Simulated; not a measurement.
# The vacancy V_N in AlN (P6_3mc) at charge −1, part 2 of 2

Aim: the structure, spin and electronic states of V_N in AlN (P6_3mc) with charge −1. The model is a cell of 72 host atoms with 1 N taken out.

Plane-wave PAW DFT, r2SCAN; relaxation and single points of a defect supercell at fixed charge in a uniform background.

So far: Starting point; Relaxing the atoms, r2SCAN.

## (2) Relaxing the atoms, r2SCAN (continued)

Level of this step: plane-wave PAW DFT, r2SCAN; relaxation of all atoms of a defect supercell at fixed charge in a uniform background.

Step by step:

```csv
step,energy less that of the first step (eV),largest force component (eV/Å)
1,0.0000,1.9403
2,-1.7968,1.3012
3,-2.4188,1.6745
4,-2.8090,0.7995
5,-2.7793,1.1590
6,-2.9882,0.2501
7,-2.9997,0.4671
8,-3.0573,0.1444
9,-2.9000,0.8260
10,-3.0762,0.0723
11,-2.9881,0.6462
12,-3.0791,0.0263
13,-3.0794,0.0106
```

Relaxation steps 5, 9, 11 were tried and not accepted.

The atoms that moved most (Å, from the sites as typed, ahead of the random displacement, the mean shift of all atoms taken out):

```csv
atom,dx,dy,dz,length
Al34,0.045,-0.201,0.065,0.216
Al57,-0.081,-0.016,-0.193,0.210
Al26,-0.160,0.087,0.101,0.208
Al33,0.151,0.123,0.044,0.199
N59,0.122,0.065,-0.141,0.197
N32,-0.007,-0.081,0.098,0.127
N63,-0.047,-0.028,-0.104,0.118
N27,-0.070,0.049,0.037,0.093
```

The largest force component ends at 0.0106 eV/Å, within the tolerance of 0.02 eV/Å. The energy fell by 3.08 eV, counted from the randomly displaced start.

The atoms nearest to the centre after the run:

```csv
atom,distance (Å)
Al57,1.756
Al34,1.788
Al26,1.851
Al33,1.865
N63,2.949
N28,3.007
Al36,3.018
N27,3.030
N42,3.039
N35,3.039
```

## (3) Levels and charges at this geometry

The relaxed structure is kept and the sampling changed to a 2×2×2 shifted mesh. This run also reports how far each state near the gap is spread.

The sampling is now a 2×2×2 shifted mesh.

qm1.point/input.yaml reads:

```yaml
crystal:
  checkpoint: "../qm1.relax_smeared.run"
  host: checkpoint
total_charge: -1
basis:
  ecutwfc: 500
  xc_grid: 2
hamiltonian:
  xc: r2scan
kpoints:
  mp_grid: { grid: [2, 2, 2], shift: [0.5, 0.5, 0.5] }
scf:
  occupations: { method: fermi_dirac, width: 0.01 }
  max_iter: 60
output:
  forces: true
  eigenvalues: true
  charged_corrections:
    epsilon: [4.48, 4.48, 4.71]
    static_epsilon: [8.13, 8.13, 9.66]
    defect_position: [0.555556, 0.444444, 0.440398]
  eigenstates: { localisation: true }
  populations: true
  band_densities: [{ bands: [v1, v1] }, { bands: [c1, c1] }]
  write_density: true
  write_potential: true
  volumetric_format: npy
  elf: true
checkpoint:
  read: "../qm1.relax_smeared.run"
  write: "../qm1.point.run"
  compress: false
  write_wavefunctions: false
  write_every: 100000
```

Command:

```
> dft run input.yaml --threads 4 --pin off --max-ram 7536MiB --backend cpu --events-out ev --progress --plain --runs-dir out
```

Numbers of over 12 decimals in the logs are rounded to 6 here.

The program printed:

```text
[...]
crystal.checkpoint: the structure is that of <dir>, a `relax` run, at its step 13: its result, under r2scan at a charge of -1 e; 71 atoms read, 0 with a starting moment; crystal.structure_sha256 for this input is
[...]
Crystal: 71 atoms, lattice volume = 749.039 Å³
Basis set: ecut = 500 eV, 18913 PW (Γ), exchange–correlation on 144×144×150 points (8 copies of the dense FFT grid, shifted against one another)
Bands: 213, of which v1, the nominal top of the filled ones, is band 142 counted from 1 (141 counted from 0)
Symmetry: 1 space group operations
[...]
k-points: 4 of 8 (time reversal used)
[...]
SCF iter   7: F=-33023.213820 eV  HF=-33023.213820 eV  |F-HF|=4.65e-9  |Δ(HF+E_count)|=   6.69e-8  Δρ=1.32e-6  dr2=1.43e-8  dr2_τ=1.61e-9  ethr=3.52e-11  ⟨swp⟩=12.8  Hψ=5028  notcnv=0
SCF 1 converged in 7 iterations: F = -33023.213820 eV  dr2 = 1.43e-8
[...]
SCF converged after 7 iterations
Free energy (F): -33023.213820 eV
[...]
Internal energy: -33023.213820 eV  (E = F + TS)
E sigma→0 (E₀):  -33023.213820 eV
Fermi energy:    10.992004 eV
[...]
--- Forces (eV/Å), atoms counted from 1 ---
  atom   1  Al     0.05274169    -0.00394847    -0.09603610
  atom   2  Al    -0.12195714     0.04064680     0.00947284
  [... 23 atoms left out ...]
  atom  26  Al     0.08429355     0.03155267     0.04757071
  atom  27  N      0.02990844    -0.03032615     0.03732393
  atom  28  N     -0.06917126    -0.02733492    -0.02573013
  [... 4 atoms left out ...]
  atom  33  Al     0.05939118    -0.12174116    -0.10995911
  atom  34  Al    -0.03547336     0.09035499     0.11582982
  atom  35  N     -0.04580933     0.03207225     0.02359147
  atom  36  Al    -0.00251573    -0.00083724    -0.09554631
  [... 5 atoms left out ...]
  atom  42  N      0.07532928    -0.01184134     0.00680596
  [... 14 atoms left out ...]
  atom  57  Al     0.00926571    -0.10606560     0.04674415
  [... 5 atoms left out ...]
  atom  63  N     -0.00170644     0.04223063     0.01921469
  [... 8 atoms left out ...]
  max |Σ_I F_I| component: 5.36e-2 eV/Å
[...]
F Makov-Payne    = n/a  (the rows are of the electrons' constant alone; dft place-levels tells what screens the charge)
[...]
--- Band table (eV) ---
[...]
[... further k-points left out ...]
--- Löwdin populations: 71 sites ---
  site symbol       q [e]
     0     Al      1.8586
     1     Al      1.8680
  [... 23 atoms left out ...]
    25     Al      2.2317
    26      N      6.0550
    27      N      6.0619
  [... 4 atoms left out ...]
    32     Al      2.2602
    33     Al      2.2278
    34      N      6.0674
    35     Al      1.9023
  [... 5 atoms left out ...]
    41      N      6.0561
  [... 14 atoms left out ...]
    56     Al      2.2106
  [... 5 atoms left out ...]
    62      N      6.0570
  [... 8 atoms left out ...]
  spilling = 0.009072 (of n_electrons = 284.000000)
--- Band densities, each state counted as filled ---
  window                                       electrons  max residual (eV)  cut levels
  bands: [v1, v1]                               2.000000             2.5e-9           0
  bands: [c1, c1]                               2.000000             2.5e-4           0
```

Run time: 79 s. Hardware: 4 threads of Arm Neoverse V1, shared host; peak memory 3.8 GiB.

Under r2SCAN at a 2×2×2 shifted mesh the largest force component on this structure is 0.13 eV/Å, so it isn't at rest in these settings.

From eigenstates.tsv, first k-point; energies on the run's zero. The participation number counts the atoms that a state is spread over, of 71; bands count from 0.

```csv
spin,band,energy (eV),occupation,participation,largest share on,share
both,136,6.395,2.00,43.9,N38,0.04
both,137,6.448,2.00,37.3,N32,0.05
both,138,6.479,2.00,35.8,N39,0.06
both,139,6.580,2.00,42.0,N27,0.04
both,140,7.131,2.00,14.3,Al34,0.13
both,141,10.296,2.00,10.8,Al26,0.16
both,142,11.526,0.00,14.6,Al57,0.13
both,143,11.683,0.00,13.7,Al57,0.14
both,144,12.601,0.00,48.2,Al26,0.05
both,145,12.803,0.00,65.7,Al25,0.03
both,146,12.947,0.00,62.0,Al6,0.03
```

Under r2SCAN at the first k-point of a 2×2×2 shifted mesh, the highest filled state is spread over 11 of 71 atoms, and the lowest empty one, 1.23 eV above it, is spread over 15 of 71 atoms.

Löwdin populations of the atoms near the centre, and their excess over far atoms of the same element, which can also hold differences between inequivalent host sites (the log counts sites from 0):

```csv
atom,distance from the centre (Å),electrons,excess
Al57,1.76,2.211,0.353
Al34,1.79,2.228,0.370
Al26,1.85,2.232,0.374
Al33,1.87,2.260,0.402
N63,2.95,6.057,-0.030
N28,3.01,6.062,-0.025
Al36,3.02,1.902,0.044
N27,3.03,6.055,-0.032
```

Smooth density of the highest filled band in the ac plane at fractional y = 0.444, through the centre, with atoms of Al and N within 0.45 Å of it.

Ten steps, logarithmic in the rise over the least value, from '_' (0.00 Å⁻³) to '@' (0.13 Å⁻³), each cell a mean:
```
__________..::..__________________________..====::__
__________::::..__________________________..--::..__
________..::..________________________________::..__
______________________________________________....__
____________________________________________________
____________________......__________________________
________________..::--::..__________________________
________________..::::..::====--..__________________
__________________..--++******++--..________________
..______________::++##%%%%%%##**==..______________..
::::..______..__==**%%@@@@@@%%**==..____________..::
----::::..--==----**%%@@@@@@##==....::....::::..--==
==----====++%%##--++%%@@%%##==::==**++==..++**++**++
----==++****%%##----******----**##%%%%**::++%%****==
::::--==++--====....----::--**%%@@@@%%##==--++==::::
....::----..__..____..__::++##@@@@@@%%##==..::::____
____......______________::==**##%%%%##**--..________
________________________..::--==++++==::..__________
____________________........----::::......__________
____________......____..........::::--::____________
____________........________......::..____....______
______________......__________________........______
__________________..__________________......________
__________....______________________________......__
```
Columns run along a (9.3 Å), rows up along c (10.0 Å). Atoms in or near the plane, at fractional coordinates: Al at (0.22, 0.25), N at (0.22, 0.44), Al at (0.22, 0.75), N at (0.22, 0.94), Al at (0.58, 0.25), Al at (0.55, 0.74), N at (0.56, 0.94), Al at (0.89, 0.25), N at (0.89, 0.44), Al at (0.88, 0.74), N at (0.89, 0.93).

Smooth density of the lowest empty band in the ac plane at fractional y = 0.444, through the centre, with atoms of Al and N within 0.45 Å of it.

Values in Å⁻³, 13 rows by 16 columns, each cell a mean:
```
0.000 0.000 0.001 0.005 0.004 0.000 0.000 0.000 0.000 0.001 0.000 0.000 0.000 0.002 0.003 0.000
0.000 0.000 0.000 0.002 0.001 0.000 0.000 0.000 0.000 0.000 0.000 0.000 0.000 0.001 0.003 0.001
0.000 0.000 0.000 0.000 0.001 0.001 0.000 0.000 0.000 0.000 0.000 0.001 0.002 0.001 0.000 0.000
0.000 0.000 0.000 0.000 0.000 0.000 0.000 0.000 0.001 0.001 0.001 0.002 0.002 0.001 0.000 0.000
0.000 0.000 0.000 0.000 0.000 0.001 0.001 0.003 0.011 0.013 0.005 0.002 0.001 0.000 0.000 0.000
0.002 0.002 0.001 0.000 0.000 0.001 0.004 0.010 0.021 0.034 0.038 0.025 0.007 0.000 0.000 0.001
0.007 0.007 0.005 0.007 0.011 0.004 0.017 0.021 0.012 0.026 0.061 0.055 0.012 0.014 0.011 0.005
0.007 0.006 0.006 0.016 0.021 0.007 0.036 0.044 0.020 0.011 0.034 0.037 0.008 0.028 0.024 0.009
0.003 0.002 0.000 0.001 0.001 0.006 0.022 0.040 0.040 0.025 0.030 0.024 0.009 0.002 0.001 0.002
0.000 0.000 0.000 0.000 0.000 0.001 0.003 0.009 0.009 0.004 0.011 0.009 0.004 0.001 0.000 0.000
0.000 0.000 0.000 0.000 0.001 0.001 0.001 0.001 0.001 0.001 0.001 0.001 0.001 0.001 0.001 0.000
0.000 0.000 0.000 0.001 0.001 0.001 0.001 0.000 0.000 0.000 0.000 0.001 0.001 0.001 0.001 0.000
0.001 0.001 0.001 0.001 0.001 0.001 0.001 0.000 0.000 0.000 0.000 0.000 0.000 0.000 0.000 0.001
```
Columns run along a (9.3 Å), rows up along c (10.0 Å). Atoms in or near the plane, at fractional coordinates: Al at (0.22, 0.25), N at (0.22, 0.44), Al at (0.22, 0.75), N at (0.22, 0.94), Al at (0.58, 0.25), Al at (0.55, 0.74), N at (0.56, 0.94), Al at (0.89, 0.25), N at (0.89, 0.44), Al at (0.88, 0.74), N at (0.89, 0.93).

ELF in the ac plane at fractional y = 0.444, through the centre, with atoms of Al and N within 0.45 Å of it. It is the smooth field of the valence electrons, not physical close to the nuclei.

Ten even steps from '0' (0.02) to '9' (0.92), each cell a mean:
```
62488558851688569732797579
61378338841587248732785168
41268888620378888511588788
10136886310147986200268985
12211111122212332111123321
56640000567630001566510002
88872002788750004788730005
77763003676641015788750016
56642002344332213566531013
23310000122355422344210001
11123443213688742221123442
41268887523899854311578887
62488568743798766523797479
51488238742566678853685268
41268888631235799963478887
10137887310125799962258885
12212221122221124532112221
56640000466640000234410002
77772001687762001567740004
77764002677752002677751015
56642001466531002466531013
24310000134210000134210001
11123444211123443111123332
41268888730478887511478887
```
Columns run along a (9.3 Å), rows up along c (10.0 Å). Atoms in or near the plane, at fractional coordinates: Al at (0.22, 0.25), N at (0.22, 0.44), Al at (0.22, 0.75), N at (0.22, 0.94), Al at (0.58, 0.25), Al at (0.55, 0.74), N at (0.56, 0.94), Al at (0.89, 0.25), N at (0.89, 0.44), Al at (0.88, 0.74), N at (0.89, 0.93).

From the caveats of place-levels on the r2SCAN run of this state at a 2×2×2 shifted mesh, each cut to its opening words:

- charge −1: it parts from the run at its places by a charge that spreads by about 1.4 Å along one vector (1.4 Å or more is wide), by its potential at epsilon [4.48, 4.48, [...]
- charge −1: its displacements don't fall off away from the defect: farther atoms stand 0.03 Å off the host's places

## (4) Outcome

| Property | Result |
| --- | --- |
| charge | −1 |
| total moment | none, the run has no spin polarisation |
| energy over the lowest state of this charge, uncorrected | 0.14 eV |
| energy gained in the first finished relaxation of this state as set up | 3.08 eV, from the randomly displaced start |
| largest displacement from the ideal sites | 0.22 Å |
| atoms nearest to the centre | Al 1.76, Al 1.79, Al 1.85, Al 1.87, N 2.95, N 3.01, Al 3.02, N 3.03, N 3.04, N 3.04 Å |
| correction by place-levels, image charge and alignment (r2SCAN) | 0.33 eV |
| highest filled state at the first k-point | spread over 11 of 71 atoms |
| lowest empty state at the first k-point | 1.23 eV above it, spread over 15 of 71 atoms |

At charge −1 the cell relaxes by 3.08 eV from its start (a figure that depends in part on that start) in its first finished relaxation; after the last one (r2SCAN) atoms stand up to 0.22 Å from the ideal sites; at the first k-point the highest filled state is spread over 11 of 71 atoms and the lowest empty one lies 1.23 eV above it. place-levels (r2SCAN) holds charge −1 at 2 μB (lowest) and 0 μB (0.14 eV over the lowest), and puts (0/−1) at 4.19 eV above the valence top, with a gap of 4.88 eV. Another run of this charge, with another spin or start, lies 0.14 eV lower under r2SCAN at a 2×2×2 shifted mesh, a margin that sampling or further relaxation can turn. The energy fell by 3.079 eV from the randomly displaced start; against the sites as typed, Al34 ends farthest off, by 0.22 Å, once the mean shift is taken out. Fixed occupations did not converge here, and a width of 0.01 eV did. What this leaves open: r2SCAN makes the gap too small and tends to spread out bound carriers; force components of up to 0.13 eV/Å remain in a run at the final settings.

[Logs are printed without paths, hosts, clocks, repeated set-up lines and the standing remarks that a program may print on its own settings, such as how far it seeks lower states.]

[Hosts, paths, dates, database ids (printed as entryN), source tags and the programs' standing remarks are cut or masked in the printed files.]

[A defect's name tells the site on which it was built; relaxed atoms can leave that site.]

[For some hosts the program warned that the k-mesh of the response run may be too coarse for force constants and the static dielectric constant; such warnings are not shown here.]
